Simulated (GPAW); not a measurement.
## Al: what the settings do to the optical spectrum

Aim: to see which settings the spectrum of Al depends on, and what each costs.

Calculated with GPAW 26.7.0; DFT, PBE, plane-wave PAW (GPAW data sets), scalar-relativistic, RPA, optical limit.

### 1. The structure

The structure is cubic, space group Fm-3m (No. 225). The conventional cell has a = 4.050 Å, b = 4.050 Å, c = 4.050 Å, α = 90.00°, β = 90.00°, γ = 90.00°. Al has 12 Al at 2.86 Å nearest.

### 2. Ground state

The self-consistent density comes first; it also tells whether there is a gap, which decides the occupations and the need for a Drude term.

This step: DFT, PBE, plane-wave PAW (GPAW data sets), scalar-relativistic, ground state (GPAW 26.7.0).

Input file gs.py:

```python
from ase import Atoms
from ase.dft.bandgap import bandgap
from gpaw import GPAW, PW, FermiDirac

atoms = Atoms(['Al'],
              cell=[[0.000000000000, 2.024805000000, 2.024805000000],
                    [2.024805000000, 0.000000000000, 2.024805000000],
                    [2.024805000000, 2.024805000000, 0.000000000000]],
              scaled_positions=[[0.000000000000, 0.000000000000, 0.000000000000]],
              pbc=[True, True, True])
atoms.calc = GPAW(mode=PW(450), xc='PBE', kpts={'size': (9, 9, 9), 'gamma': True},
                  occupations=FermiDirac(0.05), maxiter=150, txt='gs.txt')
print('energy (eV)', atoms.get_potential_energy())
print('Fermi level (eV)', atoms.calc.get_fermi_level())
print('valence electrons', atoms.calc.get_number_of_electrons())
print('gap (eV)', bandgap(atoms.calc, output=None)[0])
print('direct gap (eV)', bandgap(atoms.calc, direct=True, output=None)[0])
atoms.calc.write('gs.gpw')
```

Started as:

```sh
> OMP_NUM_THREADS=1 python gs.py
```

Numbers of over 12 decimals in the logs are rounded to 6 here.

The log of the run:

```text
__  _  _
 | _ |_)|_||  |
 |__||  | ||/\| - 26.7.0

Versions:
  Python: 3.12.14
  ASE:    3.29.0
  Numpy:  2.5.5
  Scipy:  1.18.1
  Libxc:  7.0.0

Input parameters:
  mode=PW(ecut=450.000000),
  kpts=MonkhorstPack(size=(9, 9, 9), gamma=True),
  maxiter=150,
  occupations=Occupations(name='fermi-dirac', width=0.05, fixmagmom=False),
  xc=XC(name='PBE')

Diagonalizing LCAO Hamiltonian
Converting LCAO to pw mode

       Al
[...]
Fermi level: 7.073
Eigenvalues  # (at kpt = [0.000, 0.000, 0.000])
| band index |      eig [eV] | occ [0-2] |
|          0 |        -3.994 |     2.000 |
|          1 |        21.142 |     0.000 |
|          2 |        21.142 |     0.000 |
|          3 |        21.142 |     0.000 |

No gap
No difference between direct/indirect transitions

--- standard output ---
energy (eV) -3.707303
Fermi level (eV) 7.072847
valence electrons 3.0
gap (eV) 0.0
direct gap (eV) 0.0
[key lines of the parts left out:]
Converged in 7 steps
Free energy:      -3.709866
dipole moment: (-6.947769, -6.947769, -6.947769)  # |e|*Ang
```

Wall time 2.5 s (1 thread of Arm Neoverse V1, shared host); peak memory 0.11 GiB.

This step gave:

```
energy       : -3.707 eV
Fermi energy : 7.073 eV
electrons    : 3
```

There are states at the Fermi level within the smearing, so the occupations stay smeared and the carriers get a Drude term.

### 3. Bands for the response

The response needs many more empty bands than the density does.

This step: DFT, PBE, plane-wave PAW (GPAW data sets), scalar-relativistic, bands at fixed density (GPAW 26.7.0).

Input file nscf.py:

```python
from ase.dft.bandgap import bandgap
from gpaw import GPAW, FermiDirac

calc = GPAW('gs.gpw').fixed_density(kpts={'size': (20, 20, 20), 'gamma': True}, nbands=20, convergence={'bands': 14},
                                    occupations=FermiDirac(0.05), txt='nscf.txt')
print('gap (eV)', bandgap(calc, output=None)[0])
print('direct gap (eV)', bandgap(calc, direct=True, output=None)[0])
print('top band over the Fermi level (eV)', min(calc.get_eigenvalues(kpt=k)[13] for k in range(len(calc.get_ibz_k_points()))) - calc.get_fermi_level())
calc.write('full.gpw', mode='all')
```

Started as:

```sh
> OMP_NUM_THREADS=1 python nscf.py
```

The log of the run:

```text
Diagonalizing LCAO Hamiltonian
Converting LCAO to pw mode
convergence criteria:
- Maximum integral of absolute [eigenst]ate change: 4e-08 eV^2 / valence electron
maximum number of iterations: 150

SCF iterations
|iter     |      energy | eigst |  dens |
|iter:   1||             | +3.64 |       |
|iter:   2||             | +1.76 |       |
|iter:   3||             | -0.89 |       |
|iter:   4||             | -2.81 |       |
|iter:   5||             | -4.93 |       |
|iter:   6||             | -6.66 |       |
|iter:   7||             | -7.50c|       |
SCF steps: 7
  __  _  _
 | _ |_)|_||  |
 |__||  | ||/\| - 26.7.0

Versions:
  Python: 3.12.14
  ASE:    3.29.0
  Numpy:  2.5.5
  Scipy:  1.18.1
  Libxc:  7.0.0

Input parameters:
  mode=PW(ecut=450.000000),
  convergence={'bands': 14},
  gpts=array([15, 15, 15]),
  kpts=MonkhorstPack(size=(20, 20, 20), gamma=True),
  maxiter=150,
  nbands=20,
  occupations=Occupations(name='fermi-dirac', width=0.05, fixmagmom=False),
  parallel={},
  xc=XC(name='PBE')

--- standard output ---
gap (eV) 0.0
direct gap (eV) 0.0
top band over the Fermi level (eV) 24.722755
```

Run time: 25 s. Hardware: 1 thread; peak memory 0.17 GiB.

### 4. Dielectric function, RPA

Local fields let the induced charge screen the field inside the cell, which as a rule lowers ε, most along directions where the density is uneven.

This step: DFT, PBE, plane-wave PAW (GPAW data sets), scalar-relativistic, RPA, optical limit (GPAW 26.7.0).

Input file df.py:

```python
from gpaw.response.df import DielectricFunction

df = DielectricFunction('full.gpw', frequencies={'type': 'nonlinear', 'domega0': 0.03, 'omega2': 8},
                        ecut=80,
                        eta=0.1,
                        nbands=14,
                        rate=0.1,
                        txt='df.txt')
for direction in ['x']:
    df.get_dielectric_function(xc='RPA', direction=direction, filename=f'df_{direction}.csv')
```

Started as:

```sh
> OMP_NUM_THREADS=1 python df.py
```

The log of the run:

```text
Using integrator: PointIntegrator
NonLinearFrequencyDescriptor(from 0.000 to 51.823 eV, 470 points)
Nonperiodic BCs:  [False False False]
Using integrator: PointIntegrator
NonLinearFrequencyDescriptor(from 0.000 to 51.823 eV, 470 points)
Nonperiodic BCs:  [False False False]
Using integrator: PointIntegrator

Calculating chi0 body with:
    Ground state adapter containing:
    Number of spins: 1
    Number of kpoints: 8000
    Number of irreducible kpoints: 256
    Number of completely occupied states: 1
    Number of partially occupied states: 3

[...]
Integral kind: spectral function wings

Calculating drude chi0 with:
    Number of frequency points:470
    Plasma frequency decay rate: 0.1 eV

    Ground state adapter containing:
    Number of spins: 1
    Number of kpoints: 8000
    Number of irreducible kpoints: 256
    Number of completely occupied states: 1
    Number of partially occupied states: 3

Symmetries of q_c:
    Direct symmetries (Uq -> q): 48
    Indirect symmetries (TUq -> q): 0
In total 48 allowed symmetries.

256 groups of equivalent kpoints. 96.8% reduction.

Integral kind: intraband
Plasma frequency:
[[11.01-0.j  0.  -0.j  0.  +0.j]
 [ 0.  -0.j 11.01-0.j  0.  +0.j]
 [ 0.  +0.j  0.  +0.j 11.01-0.j]]
```

The job ended after 6.4 s (1 thread; peak memory 0.18 GiB).

Read-outs, printed or worked out from the files:

```
centre of weight of the strongest loss peak in the window : 14.17 eV
```

The Im ε, E ∥ x has structure finer than the step of the table below, so its rows give means over 1 eV, whole bins alone (the curve runs from 0.305 to 19.9 eV). Peaks (eV: height): 1.5: 75.1, 2.2: 36.3.

Sum at mesh points, not converged in k. The Im ε, E ∥ x by photon energy; means over each step:

```
photon energy (eV)  Im ε, E ∥ x
                 1         78.9
                 2         23.0
                 3         4.08
                 4         3.15
                 5         1.18
                 6        0.453
                 7        0.479
                 8        0.180
                 9        0.191
                10        0.124
                11       0.0768
                12       0.0789
                13       0.0457
```

### 5. Fewer bands

Transitions reach only as high as the empty bands summed, and the bands left out also lower the static response.

Edit df.py of step 4 so:

```diff
@@ -5,3 +5,3 @@
                         eta=0.1,
-                        nbands=14,
+                        nbands=6,
                         rate=0.1,
```

Started as:

```sh
> OMP_NUM_THREADS=1 python df.py
```

The log of the run:

```text
Using integrator: PointIntegrator
NonLinearFrequencyDescriptor(from 0.000 to 30.464 eV, 395 points)
Nonperiodic BCs:  [False False False]
Using integrator: PointIntegrator
NonLinearFrequencyDescriptor(from 0.000 to 30.464 eV, 395 points)
Nonperiodic BCs:  [False False False]
Using integrator: PointIntegrator

Calculating chi0 body with:
    Ground state adapter containing:
    Number of spins: 1
    Number of kpoints: 8000
    Number of irreducible kpoints: 256
    Number of completely occupied states: 1
    Number of partially occupied states: 3

[...]
Integral kind: spectral function wings

Calculating drude chi0 with:
    Number of frequency points:395
    Plasma frequency decay rate: 0.1 eV

    Ground state adapter containing:
    Number of spins: 1
    Number of kpoints: 8000
    Number of irreducible kpoints: 256
    Number of completely occupied states: 1
    Number of partially occupied states: 3

Symmetries of q_c:
    Direct symmetries (Uq -> q): 48
    Indirect symmetries (TUq -> q): 0
In total 48 allowed symmetries.

256 groups of equivalent kpoints. 96.8% reduction.

Integral kind: intraband
Plasma frequency:
[[11.01-0.j  0.  -0.j  0.  +0.j]
 [ 0.  -0.j 11.01-0.j  0.  +0.j]
 [ 0.  +0.j  0.  +0.j 11.01-0.j]]
```

Elapsed: 5 s, on 1 thread; peak memory 0.17 GiB.

The runs together. Im ε against photon energy; read off at these points:

```
photon energy (eV)  base run  fewer bands
               1.0      43.7         43.7
               1.5      64.7         64.7
               2.0      15.0         14.9
               2.2      33.6         33.4
               3.0      3.02         3.03
               4.0      2.53         2.56
               5.0     0.695        0.694
               6.0     0.362        0.366
               7.0     0.820        0.835
               8.0     0.146        0.148
               9.0     0.114        0.117
              10.0     0.110        0.112
              11.0    0.0775       0.0802
              12.0     0.117        0.122
              13.0    0.0426       0.0449
```

### 6. One more variant

In this try the input is made faulty on purpose, to show what that does.

This step: DFT, PBE, plane-wave PAW (GPAW data sets), scalar-relativistic, linear-response TDDFT with the alda2 kernel, optical limit (GPAW 26.7.0).

Input file df.py:

```python
from gpaw.response.df import DielectricFunction

df = DielectricFunction('full.gpw', frequencies={'type': 'nonlinear', 'domega0': 0.03, 'omega2': 8},
                        ecut=80,
                        eta=0.1,
                        nbands=14,
                        rate=0.1,
                        txt='df.txt')
for direction in ['x']:
    df.get_dielectric_function(xc='ALDA2', direction=direction, filename=f'df_{direction}.csv')
```

Started as:

```sh
> OMP_NUM_THREADS=1 python df.py
```

The log of the run:

```text
Using integrator: PointIntegrator
NonLinearFrequencyDescriptor(from 0.000 to 51.823 eV, 470 points)
Nonperiodic BCs:  [False False False]
Using integrator: PointIntegrator
NonLinearFrequencyDescriptor(from 0.000 to 51.823 eV, 470 points)
Nonperiodic BCs:  [False False False]
Using integrator: PointIntegrator

Calculating chi0 body with:
    Ground state adapter containing:
    Number of spins: 1
    Number of kpoints: 8000
    Number of irreducible kpoints: 256
    Number of completely occupied states: 1
    Number of partially occupied states: 3

    Linear response parametrization:
    q_c: [0.0, 0.0, 0.0]
    Number of frequency points: 470
    Planewave cutoff: 80.0
    Number of bands: 14
    Number of planewaves: 27
    Broadening (eta): 0.1

Integrating chi0 body.

Symmetries of q_c:
    Direct symmetries (Uq -> q): 48
    Indirect symmetries (TUq -> q): 0
In total 48 allowed symmetries.

256 groups of equivalent kpoints. 96.8% reduction.

Integral kind: spectral function

Calculating chi0 optical extensions with:
    Ground state adapter containing:
    Number of spins: 1
    Number of kpoints: 8000
    Number of irreducible kpoints: 256
    Number of completely occupied states: 1
    Number of partially occupied states: 3

    Linear response parametrization:
    Number of frequency points: 470
    Planewave cutoff: 80.0
    Number of bands: 14
    Number of planewaves: 27
    Broadening (eta): 0.1
Integrating chi0 head and wings.

Symmetries of q_c:
    Direct symmetries (Uq -> q): 48
    Indirect symmetries (TUq -> q): 0
In total 48 allowed symmetries.

256 groups of equivalent kpoints. 96.8% reduction.

Integral kind: spectral function wings

Calculating drude chi0 with:
    Number of frequency points:470
    Plasma frequency decay rate: 0.1 eV

    Ground state adapter containing:
    Number of spins: 1
    Number of kpoints: 8000
    Number of irreducible kpoints: 256
    Number of completely occupied states: 1
    Number of partially occupied states: 3

Symmetries of q_c:
    Direct symmetries (Uq -> q): 48
    Indirect symmetries (TUq -> q): 0
In total 48 allowed symmetries.

256 groups of equivalent kpoints. 96.8% reduction.

Integral kind: intraband
Plasma frequency:
[[11.01-0.j  0.  -0.j  0.  +0.j]
 [ 0.  -0.j 11.01-0.j  0.  +0.j]
 [ 0.  +0.j  0.  +0.j 11.01-0.j]]

--- standard output ---
[traceback left out]
AssertionError
```

Run time: 6.3 s. Hardware: 1 thread; peak memory 0.18 GiB.

The run ended with an error.

The fault put into the input: a kernel that the program lacks.

The cure is a kernel that the program knows, such as RPA or ALDA.

[end of part 1 of 2]

[Machine, clock and banner lines and Python warnings are left out of the logs.]

[Logs are printed without paths, hosts, clocks, repeated set-up lines and the standing remarks that a program may print on its own settings, such as how far it seeks lower states.]

[Hosts, paths, dates, database ids (printed as entryN), source tags and the programs' standing remarks are cut or masked in the printed files.]
